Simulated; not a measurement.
# The self-interstitial Si_i (6-fold void) in SiO2 (P3_221) at charge +1, part 3 of 3

Aim: the structure, spin and electronic states of Si_i (6-fold void) in SiO2 (P3_221) with charge +1. The model is a cell of 72 host atoms with 1 Si put in.

Plane-wave PAW DFT, PBEsol, HSE06 and PBE0; relaxation and single points of a defect supercell at fixed charge in a uniform background.

So far: Starting point; Relaxing the atoms, PBEsol; Geometry, HSE06.

**4. Single point**

Level of this step: plane-wave PAW DFT, HSE06; single point of a supercell at fixed charge in a uniform background; PAW set soft_1.

This run also reports how far each state near the gap is spread, and the spin density at the nuclei.

Contents of qp1_M1.hyb/input.yaml:

```yaml
crystal:
  checkpoint: "../qp1_M1.hrelax.run"
  host: checkpoint
total_charge: 1
basis:
  ecutwfc: 420
  xc_grid: 2
hamiltonian:
  xc: hse06
  pseudopotentials: { kind: paw, paw: { folder: soft_1 } }
kpoints:
  mp_grid: { grid: [1, 1, 1] }
magnetization:
  spin_polarized: true
  initial_magnetization: 1
  spin_locking: { lock_magnetization: hard }
scf:
  occupations: { method: fermi_dirac, width: 0.01 }
  max_iter: 100
output:
  forces: true
  charged_corrections:
    epsilon: [2.49, 2.49, 2.52]
    static_epsilon: [4.63, 4.63, 4.85]
    defect_position: [0.463281, 0.173531, 0.405135]
  eigenvalues: true
  eigenstates: { localisation: true }
  populations: true
  efg: {}
  write_density: true
  write_potential: true
  volumetric_format: npy
checkpoint:
  read: "../qp1_M1.hrelax.run"
  write: "../qp1_M1.hyb.run"
  compress: false
  write_wavefunctions: false
  write_every: 100000
```

Run with:

```console
> dft run input.yaml --threads 8 --pin off --max-ram 18841MiB --backend cpu --events-out ev --progress --plain --runs-dir out
```

Numbers of over 12 decimals in the logs are rounded to 6 here.

Log:

```text
[...]
Warning: checkpoint.read: where the exact-exchange loop starts from the saved orbitals it accepts no state on its first cycle, because this run fills its levels by another recipe than the state's run did (scf.occupations, or the total moment that [...]
[...]
Crystal: 73 atoms, lattice volume = 923.038 Å³
Basis set: ecut = 420 eV, 18049 PW (Γ), exchange–correlation on 144×144×150 points (8 copies of the dense FFT grid, shifted against one another)
Bands: 267, of which v1, the nominal top of the filled ones, is band 194 counted from 1 (193 counted from 0)
Symmetry: 1 space group operations
[...]
k-points: 1
[...]
Stability of the state it starts from, as read at its close in the collinear treatment: not read, because the functional holds exact exchange (a hybrid, or Hartree-Fock), whose exchange loop this test does not read (fock_operator); its run was given moments
[...]
atom  73  Si V_zz =   -12.871693   η = 0.2817   by run symmetry: allowed
[...]
F Makov-Payne    = n/a  (the rows are of the electrons' constant alone; dft place-levels tells what screens the charge)
[...]
--- Band table (eV) ---
[...]
--- Löwdin populations: 73 sites ---
  site symbol       q [e]    m [muB]
     0     Si      2.1953    -0.0000
     1     Si      2.1982    -0.0000
     2     Si      2.2763     0.0283
  [... 3 atoms left out ...]
     6      O      6.7627     0.0390
  [... 1 atom left out ...]
     8      O      6.7633     0.0470
  [... 1 atom left out ...]
    10     Si      2.2101     0.0016
  [... 5 atoms left out ...]
    16      O      6.7128     0.0056
  [... 5 atoms left out ...]
    22      O      6.7848     0.0262
  [... 13 atoms left out ...]
    36     Si      2.2148     0.0011
  [... 2 atoms left out ...]
    39      O      6.7128     0.0056
  [... 5 atoms left out ...]
    45     Si      2.2148     0.0011
  [... 26 atoms left out ...]
    72     Si      3.4033     0.6622
  spilling = 0.013829 (of n_electrons = 387.000000)
[key lines of the parts left out:]
Magnetization: 1.0000 μB (194.0000 up, 193.0000 down)
Free energy (F): -43222.171831 eV
Fermi energy:    6.439717 (↑ 7.067972, ↓ 5.256174) eV
```

Elapsed: 1.8 min, on 8 threads of Arm Neoverse V2, shared host; peak memory 2.5 GiB.

From eigenstates.tsv, first k-point; energies on the run's zero. The participation number counts the atoms that a state is spread over, of 73; bands count from 0.

| spin | band | energy (eV) | occupation | participation | largest share on | share |
| --- | --- | --- | --- | --- | --- | --- |
| down | 187 | 1.207 | 1.00 | 21.3 | O13 | 0.08 |
| down | 188 | 1.260 | 1.00 | 26.8 | O58 | 0.08 |
| down | 189 | 1.290 | 1.00 | 32.9 | O62 | 0.05 |
| down | 190 | 1.328 | 1.00 | 32.5 | O25 | 0.06 |
| down | 191 | 1.357 | 1.00 | 24.0 | O58 | 0.08 |
| down | 192 | 2.888 | 1.00 | 3.7 | Si73 | 0.49 |
| down | 193 | 7.625 | 0.00 | 4.2 | Si73 | 0.46 |
| down | 194 | 9.004 | 0.00 | 41.7 | Si73 | 0.10 |
| down | 195 | 9.209 | 0.00 | 5.0 | Si73 | 0.42 |
| down | 196 | 9.640 | 0.00 | 8.5 | Si73 | 0.32 |
| down | 197 | 11.062 | 0.00 | 55.5 | O5 | 0.03 |
| up | 188 | 1.251 | 1.00 | 26.7 | O35 | 0.08 |
| up | 189 | 1.286 | 1.00 | 35.0 | O70 | 0.04 |
| up | 190 | 1.317 | 1.00 | 32.9 | O25 | 0.05 |
| up | 191 | 1.355 | 1.00 | 22.9 | O58 | 0.09 |
| up | 192 | 2.365 | 1.00 | 4.7 | Si73 | 0.41 |
| up | 193 | 5.255 | 1.00 | 3.9 | Si73 | 0.49 |
| up | 194 | 8.881 | 0.00 | 11.5 | Si73 | 0.27 |
| up | 195 | 9.131 | 0.00 | 4.9 | Si73 | 0.42 |
| up | 196 | 9.315 | 0.00 | 19.9 | Si73 | 0.19 |
| up | 197 | 11.049 | 0.00 | 55.9 | O5 | 0.03 |
| up | 198 | 11.115 | 0.00 | 49.6 | O6 | 0.04 |

Under HSE06 at the zone centre alone, the highest filled state is spin up, spread over 4 of 73 atoms, and the lowest empty one, 2.37 eV above it, is spin down, spread over 4 of 73 atoms.

Löwdin populations of the atoms near the centre, and their excess over far atoms of the same element, which can also hold differences between inequivalent host sites (the log counts sites from 0):

| atom | distance from the centre (Å) | electrons | excess |
| --- | --- | --- | --- |
| Si73 | 0.40 | 3.403 | 1.207 |
| O17 | 1.82 | 6.713 | -0.071 |
| O40 | 1.83 | 6.713 | -0.071 |
| Si3 | 2.44 | 2.276 | 0.080 |
| O9 | 2.47 | 6.763 | -0.021 |
| O7 | 2.55 | 6.763 | -0.021 |
| Si11 | 2.65 | 2.210 | 0.014 |
| O23 | 2.70 | 6.785 | 0.001 |

The largest moments in the atoms' spheres: Si73 0.16, O9 0.04, O51 0.04, O7 0.04, O41 0.04, O43 0.02 μB.

Contact couplings A = (2/3) μ0 ge μB gN μN ρs / (2S h), for each element's most abundant magnetic isotope:

| atom | isotope | distance from the centre (Å) | contact spin density (e/Å³) | A (MHz) |
| --- | --- | --- | --- | --- |
| O9 | 17O | 2.47 | 0.360 | -32.3 |
| O51 | 17O | 3.01 | 0.359 | -32.3 |
| O43 | 17O | 3.16 | 0.349 | -31.4 |
| O23 | 17O | 2.70 | 0.349 | -31.4 |
| O7 | 17O | 2.55 | 0.227 | -20.4 |
| O41 | 17O | 3.15 | 0.226 | -20.3 |
| Si47 | 29Si | 3.09 | -0.0721 | 9.5 |
| Si3 | 29Si | 2.44 | -0.0712 | 9.4 |
| Si11 | 29Si | 2.65 | 0.0462 | -6.1 |
| Si57 | 29Si | 3.02 | 0.0462 | -6.1 |

Spin density in the ab plane at fractional z = 0.405, through the centre, with atoms of O and Si within 0.45 Å of it.

Values in e/Å³, 13 rows by 16 columns, each cell a mean:
```
 0.00  0.00  0.00  0.00  0.01  0.00  0.00  0.00  0.00  0.00  0.00  0.00  0.00  0.00  0.00  0.00
 0.00  0.00  0.00  0.01  0.04  0.01  0.00  0.00  0.00  0.00  0.00  0.00  0.00  0.00  0.00  0.00
 0.00  0.00  0.00  0.01  0.00  0.00  0.00  0.00  0.00  0.00  0.00  0.00  0.00  0.00  0.00  0.00
 0.00  0.00  0.00  0.00  0.00  0.00  0.00  0.00  0.00  0.00  0.00  0.00  0.00  0.00  0.00  0.00
 0.00  0.00  0.00  0.00  0.00  0.00  0.00  0.00  0.00  0.00  0.00  0.00  0.00  0.00  0.00  0.00
 0.00  0.00  0.00  0.00  0.00  0.00  0.00  0.00  0.00  0.00  0.00  0.00  0.00  0.00  0.00  0.00
 0.00  0.00  0.00  0.00  0.00  0.00  0.00  0.00  0.00  0.00  0.00  0.00  0.00  0.01  0.02  0.00
 0.00  0.00  0.00  0.00  0.00  0.00  0.00  0.00  0.00  0.00  0.00  0.00  0.03  0.03  0.01  0.00
 0.00  0.00  0.00  0.00  0.00  0.00  0.00  0.00  0.00  0.02  0.02  0.00  0.01  0.00  0.00  0.00
 0.00  0.00  0.00  0.00  0.00  0.00  0.01  0.02  0.02  0.11  0.09  0.02  0.00  0.00  0.00  0.00
 0.00  0.00  0.00  0.00  0.00  0.02  0.11  0.08  0.02  0.11  0.05  0.01  0.01  0.00  0.00  0.00
 0.00  0.01  0.04  0.07  0.01  0.08  0.18  0.05 -0.02  0.01  0.00  0.03  0.02  0.01  0.00  0.00
 0.00  0.01  0.01  0.01  0.02  0.05  0.04 -0.01 -0.01  0.00  0.00  0.00  0.00  0.00  0.00  0.00
```
Columns run along a (9.9 Å), rows up along b (9.9 Å). Atoms in or near the plane, at fractional coordinates: O at (0.31, 0.40), O at (0.18, 0.09), O at (0.25, 0.87), O at (0.20, 0.59), O at (0.82, 0.42), O at (0.75, 0.12), O at (0.80, 0.89), O at (0.69, 0.59), Si at (0.50, 0.17).

Electrostatic potential energy in the ab plane at fractional z = 0.405, through the centre, with atoms of O and Si within 0.45 Å of it. With pseudopotentials it is smooth inside the atoms' cores, unlike the true potential.

Values in eV, 13 rows by 16 columns, each cell a mean:
```
 10   7  -2  -9 -10   3   9  10  10   9   3  -6 -13 -17   4  11
 10   7   2 -24 -31   0   9  10  10   9   6  -1 -30 -23   6  10
 10   9   5 -14  -6   5   9  10  10   9   8   3  -8   2   8  10
 10   9   7   2   2   6   9  10  10   9   6   1   0   5   8  10
 10   9   3 -16  -5   7   8   9  10   9  -1 -21  -6   6   8   9
 11   9 -19 -30  -8   2   8  10  10   8 -24 -29  -6   2   7  10
 11   9  -2 -14 -14  -5   6  11  11   8  -3 -12 -13 -12   0  10
 10   8   1  -6 -25 -30   2  10   9   7   1  -4 -23 -31  -2  10
 10   8   7   2 -17  -6   7   8   6   4   4   5  -6  -3   7   9
 10   9   7   3  -1   3   5  -2 -16 -10   4   5   2   4   8  10
 10   9   4  -8   1   5  -2 -23 -20 -14   5   0 -15   0   9  10
 10   6 -25 -30   0   5  -7 -23 -14   4   6 -24 -28   0   8   9
 11   3 -17 -11  -1   5   5   4   8   9   6  -9 -10   1   8  10
```
Columns run along a (9.9 Å; values clipped at the 3rd and 97th percentile), rows up along b (9.9 Å). Atoms in or near the plane, at fractional coordinates: O at (0.31, 0.40), O at (0.18, 0.09), O at (0.25, 0.87), O at (0.20, 0.59), O at (0.82, 0.42), O at (0.75, 0.12), O at (0.80, 0.89), O at (0.69, 0.59), Si at (0.50, 0.17).

Valence density in the ab plane at fractional z = 0.405, through the centre, with atoms of O and Si within 0.45 Å of it. It is the smooth field of the valence electrons, not physical close to the nuclei.

Values in e/Å³, 13 rows by 16 columns, each cell a mean:
```
0.0 0.1 0.3 0.6 1.4 0.7 0.1 0.0 0.0 0.0 0.1 0.3 1.4 2.6 0.7 0.1
0.0 0.1 0.5 3.8 5.3 0.9 0.1 0.0 0.0 0.1 0.1 0.8 4.9 4.0 0.4 0.0
0.0 0.1 0.5 2.1 1.2 0.2 0.0 0.0 0.0 0.0 0.1 0.6 1.2 0.5 0.1 0.0
0.0 0.0 0.2 0.3 0.3 0.1 0.0 0.0 0.0 0.0 0.1 0.3 0.4 0.1 0.0 0.0
0.0 0.1 0.7 2.4 1.2 0.2 0.0 0.0 0.0 0.1 1.0 3.1 1.3 0.2 0.0 0.0
0.0 0.3 2.8 4.4 1.0 0.2 0.1 0.0 0.0 0.4 3.7 4.6 0.9 0.2 0.1 0.0
0.0 0.2 0.8 0.7 0.5 0.9 0.4 0.1 0.0 0.3 0.8 0.6 0.6 1.7 1.0 0.1
0.0 0.1 0.1 0.5 3.4 4.6 0.8 0.1 0.0 0.1 0.2 0.4 2.8 5.1 1.1 0.1
0.0 0.0 0.1 0.7 2.4 1.3 0.2 0.1 0.1 0.2 0.2 0.4 1.2 0.9 0.1 0.0
0.0 0.0 0.1 0.3 0.3 0.2 0.1 0.2 0.2 0.3 0.2 0.2 0.3 0.2 0.1 0.0
0.0 0.1 0.5 1.3 0.6 0.2 0.3 0.3 0.2 0.4 0.2 0.8 2.3 0.9 0.1 0.0
0.0 0.5 4.3 4.6 0.7 0.2 0.4 0.4 0.3 0.2 0.4 3.5 4.4 0.8 0.1 0.0
0.1 0.7 2.5 1.2 0.3 0.2 0.2 0.2 0.1 0.1 0.4 1.1 0.7 0.3 0.1 0.0
```
Columns run along a (9.9 Å), rows up along b (9.9 Å). Atoms in or near the plane, at fractional coordinates: O at (0.31, 0.40), O at (0.18, 0.09), O at (0.25, 0.87), O at (0.20, 0.59), O at (0.82, 0.42), O at (0.75, 0.12), O at (0.80, 0.89), O at (0.69, 0.59), Si at (0.50, 0.17).

**5. Single point on the relaxed structure**

The energy is taken again at one point at (¼, ¼, ¼), on the same structure.

The sampling is now one point at (¼, ¼, ¼).

qp1_M1.hybq/input.yaml, as its differences from qp1_M1.hyb/input.yaml of step 4:

```diff
@@ -11,3 +11,3 @@
 kpoints:
-  mp_grid: { grid: [1, 1, 1] }
+  mp_grid: { grid: [1, 1, 1], shift: [0.25, 0.25, 0.25] }
 magnetization:
@@ -26,11 +26,5 @@
   eigenvalues: true
-  eigenstates: { localisation: true }
-  populations: true
-  efg: {}
-  write_density: true
-  write_potential: true
-  volumetric_format: npy
 checkpoint:
   read: "../qp1_M1.hrelax.run"
-  write: "../qp1_M1.hyb.run"
+  write: "../qp1_M1.hybq.run"
   compress: false
```

Log:

```text
[...]
Warning: kpoints.mp_grid.shift: disabling space-group detection — at a shift other than 0 and half a step a hybrid functional's run that is held to the crystal's symmetry can end above its lowest state, and by default nothing tells of it, so the full k-mesh [...]
[...]
Crystal: 73 atoms, lattice volume = 923.038 Å³
Basis set: ecut = 420 eV, 18049 PW (Γ), exchange–correlation on 144×144×150 points (8 copies of the dense FFT grid, shifted against one another)
Bands: 267, of which v1, the nominal top of the filled ones, is band 194 counted from 1 (193 counted from 0)
Symmetry: 1 space group operations
k-points: 1
[...]
Frozen-core exchange: fock
[...]
Fermi energy:    6.420355 (↑ 7.111820, ↓ 5.247082) eV
[...]
--- Forces (eV/Å), atoms counted from 1 ---
  atom   1  Si    -0.00196067     0.00119100     0.00766720
  atom   2  Si     0.00490350    -0.00352180    -0.00674217
  atom   3  Si     0.04182727    -0.02305654     0.00769543
  [... 3 atoms left out ...]
  atom   7  O     -0.00096508     0.02323328     0.00972055
  [... 1 atom left out ...]
  atom   9  O     -0.00710788     0.01754767     0.01584929
  [... 1 atom left out ...]
  atom  11  Si     0.00935492     0.00415043    -0.00432421
  [... 5 atoms left out ...]
  atom  17  O     -0.02578732     0.00311808     0.02362951
  [... 5 atoms left out ...]
  atom  23  O     -0.01286178    -0.01442067    -0.00441022
  [... 13 atoms left out ...]
  atom  37  Si     0.00346773    -0.00709472     0.01996939
  [... 2 atoms left out ...]
  atom  40  O      0.00604769     0.01311891    -0.03872413
  [... 5 atoms left out ...]
  atom  46  Si     0.00963430    -0.00512651    -0.02084520
  [... 26 atoms left out ...]
  atom  73  Si     0.02606458    -0.03473672     0.00390096
  max |Σ_I F_I| component: 1.63e-4 eV/Å
[...]
--- Band table (eV) ---
[...]
[key lines of the parts left out:]
Magnetization: 1.0000 μB (194.0000 up, 193.0000 down)
Free energy (F): -43222.195716 eV
```

Run time: 4.9 min. Hardware: 8 threads; peak memory 4.1 GiB; 37 min of CPU time.

Under HSE06 at one point at (¼, ¼, ¼) the largest force component on this structure is 0.04 eV/Å. Filled and empty levels lie 2.34 eV apart.

The largest moments in the atoms' spheres: Si73 0.15, O51 0.04, O9 0.04, O7 0.04, O41 0.03, O43 0.02 μB.

**6. Single point, PBE0**

PBE0 on the same structure is run to see how far the result rests on the functional; the sampling changes too, to the zone centre alone, so differences hold both changes.

The sampling is now the zone centre alone.

qp1_M1.hyb2/input.yaml, as its differences from qp1_M1.hybq/input.yaml of step 5:

```diff
@@ -8,6 +8,6 @@
 hamiltonian:
-  xc: hse06
+  xc: pbe0
   pseudopotentials: { kind: paw, paw: { folder: soft_1 } }
 kpoints:
-  mp_grid: { grid: [1, 1, 1], shift: [0.25, 0.25, 0.25] }
+  mp_grid: { grid: [1, 1, 1] }
 magnetization:
@@ -28,3 +28,3 @@
   read: "../qp1_M1.hrelax.run"
-  write: "../qp1_M1.hybq.run"
+  write: "../qp1_M1.hyb2.run"
   compress: false
```

Log:

```text
[...]
Warning: checkpoint.read: hamiltonian.xc differs: saved hse06, current pbe0; the SCF iterates under this deck's functional from the saved state
[...]
Crystal: 73 atoms, lattice volume = 923.038 Å³
Basis set: ecut = 420 eV, 18049 PW (Γ), exchange–correlation on 144×144×150 points (8 copies of the dense FFT grid, shifted against one another)
Bands: 267, of which v1, the nominal top of the filled ones, is band 194 counted from 1 (193 counted from 0)
Symmetry: 1 space group operations
[...]
k-points: 1
[...]
Frozen-core exchange: fock
[...]
SCF iter   1: F=—  HF=-43230.776238 eV  |F-HF|=—  |Δ(HF+E_count)|=         —  Δρ=2.38e-4 (↑2.36e-4 ↓2.38e-4)  dr2=1.50e-3  dr2_m=1.00e-5  M=1.000 μB ∫|m|=1.181 μB  β_m=0.30  ethr=1.27e-8  ⟨swp⟩=18.5  Hψ=3540  notcnv=1
[...]
Fermi energy:    6.425949 (↑ 7.052795, ↓ 5.243647) eV
[...]
--- Forces (eV/Å), atoms counted from 1 ---
  atom   1  Si    -0.00364947    -0.00051342     0.00667928
  atom   2  Si     0.00245989    -0.00310465    -0.00913542
  atom   3  Si     0.01782964    -0.01766485    -0.00834153
  [... 3 atoms left out ...]
  atom   7  O     -0.00554591     0.01424867     0.01829153
  [... 1 atom left out ...]
  atom   9  O      0.01078292     0.02064466     0.01023085
  [... 1 atom left out ...]
  atom  11  Si     0.01016226    -0.00003521    -0.00543427
  [... 5 atoms left out ...]
  atom  17  O     -0.01667014    -0.00394098     0.01691584
  [... 5 atoms left out ...]
  atom  23  O      0.00969713    -0.01155828    -0.00213270
  [... 13 atoms left out ...]
  atom  37  Si    -0.00407042    -0.01406218     0.00767604
  [... 2 atoms left out ...]
  atom  40  O      0.01092942     0.01304996    -0.01855520
  [... 5 atoms left out ...]
  atom  46  Si     0.01202760    -0.00368202    -0.00781117
  [... 26 atoms left out ...]
  atom  73  Si     0.00112733    -0.00495059     0.00106340
  max |Σ_I F_I| component: 9.81e-5 eV/Å
[...]
--- Band table (eV) ---
[...]
[key lines of the parts left out:]
Magnetization: 1.0000 μB (194.0000 up, 193.0000 down)
Free energy (F): -43230.784190 eV
```

It took 1.9 min on 8 threads; peak memory 2.5 GiB; 14 min of CPU time.

Under PBE0 at the zone centre alone the largest force component on this structure is 0.03 eV/Å. Filled and empty levels lie 3.14 eV apart, against 2.37 eV under HSE06 at the same k-points.

The largest moments in the atoms' spheres: Si73 0.16, O9 0.04, O51 0.04, O7 0.04, O41 0.04, O43 0.02 μB.

**7. Results**

- charge: +1
- total moment: 1.00 μB, locked in the input
- energy gained in the first finished relaxation of this state as set up: 5.26 eV, from the start as set up
- largest displacement from the places given at the start (HSE06): 0.69 Å, counted against the far atoms
- neighbours of Si73 (HSE06): O 1.93, O 1.93, O 2.71, O 2.71, Si 2.72, Si 2.72, O 2.77, O 2.77 Å
- highest filled state at the first k-point: spin up, spread over 4 of 73 atoms
- lowest empty state at the first k-point: 2.37 eV above it, spin down, spread over 4 of 73 atoms
- largest moment in an atom's sphere: 0.16 μB on Si73, 0.4 Å from the centre
- largest contact hyperfine coupling: -32 MHz (17O, O9)
- largest moment in an atom's sphere: 0.15 μB on Si73, 0.4 Å from the centre
- largest moment in an atom's sphere: 0.16 μB on Si73, 0.4 Å from the centre

**Reading.** At charge +1 the cell relaxes by 5.26 eV from its start (a figure that depends in part on that start) in its first finished relaxation; after the last one (HSE06) atoms stand up to 0.69 Å from the places given at the start; at the first k-point the highest filled state is spread over 4 of 73 atoms and the lowest empty one lies 2.37 eV above it. The energy fell by 5.261 eV from the randomly displaced start; against the sites as typed, O23 ends farthest off, by 0.37 Å, once the mean shift is taken out. Under HSE06, from the first step to the last the energy fell by 0.234 eV, and the largest move was 0.30 Å (O59). What this leaves open: sampling at the zone centre alone can move energies of charged and open-shell states by tenths of an eV or more in cells of this size; the structures are those of HSE06.

[Logs are printed without paths, hosts, clocks, repeated set-up lines and the standing remarks that a program may print on its own settings, such as how far it seeks lower states.]

[Hosts, paths, dates, database ids (printed as entryN), source tags and the programs' standing remarks are cut or masked in the printed files.]

[A defect's name tells the site on which it was built; relaxed atoms can leave that site.]

[For some hosts the program warned that the k-mesh of the response run may be too coarse for force constants and the static dielectric constant; such warnings are not shown here.]
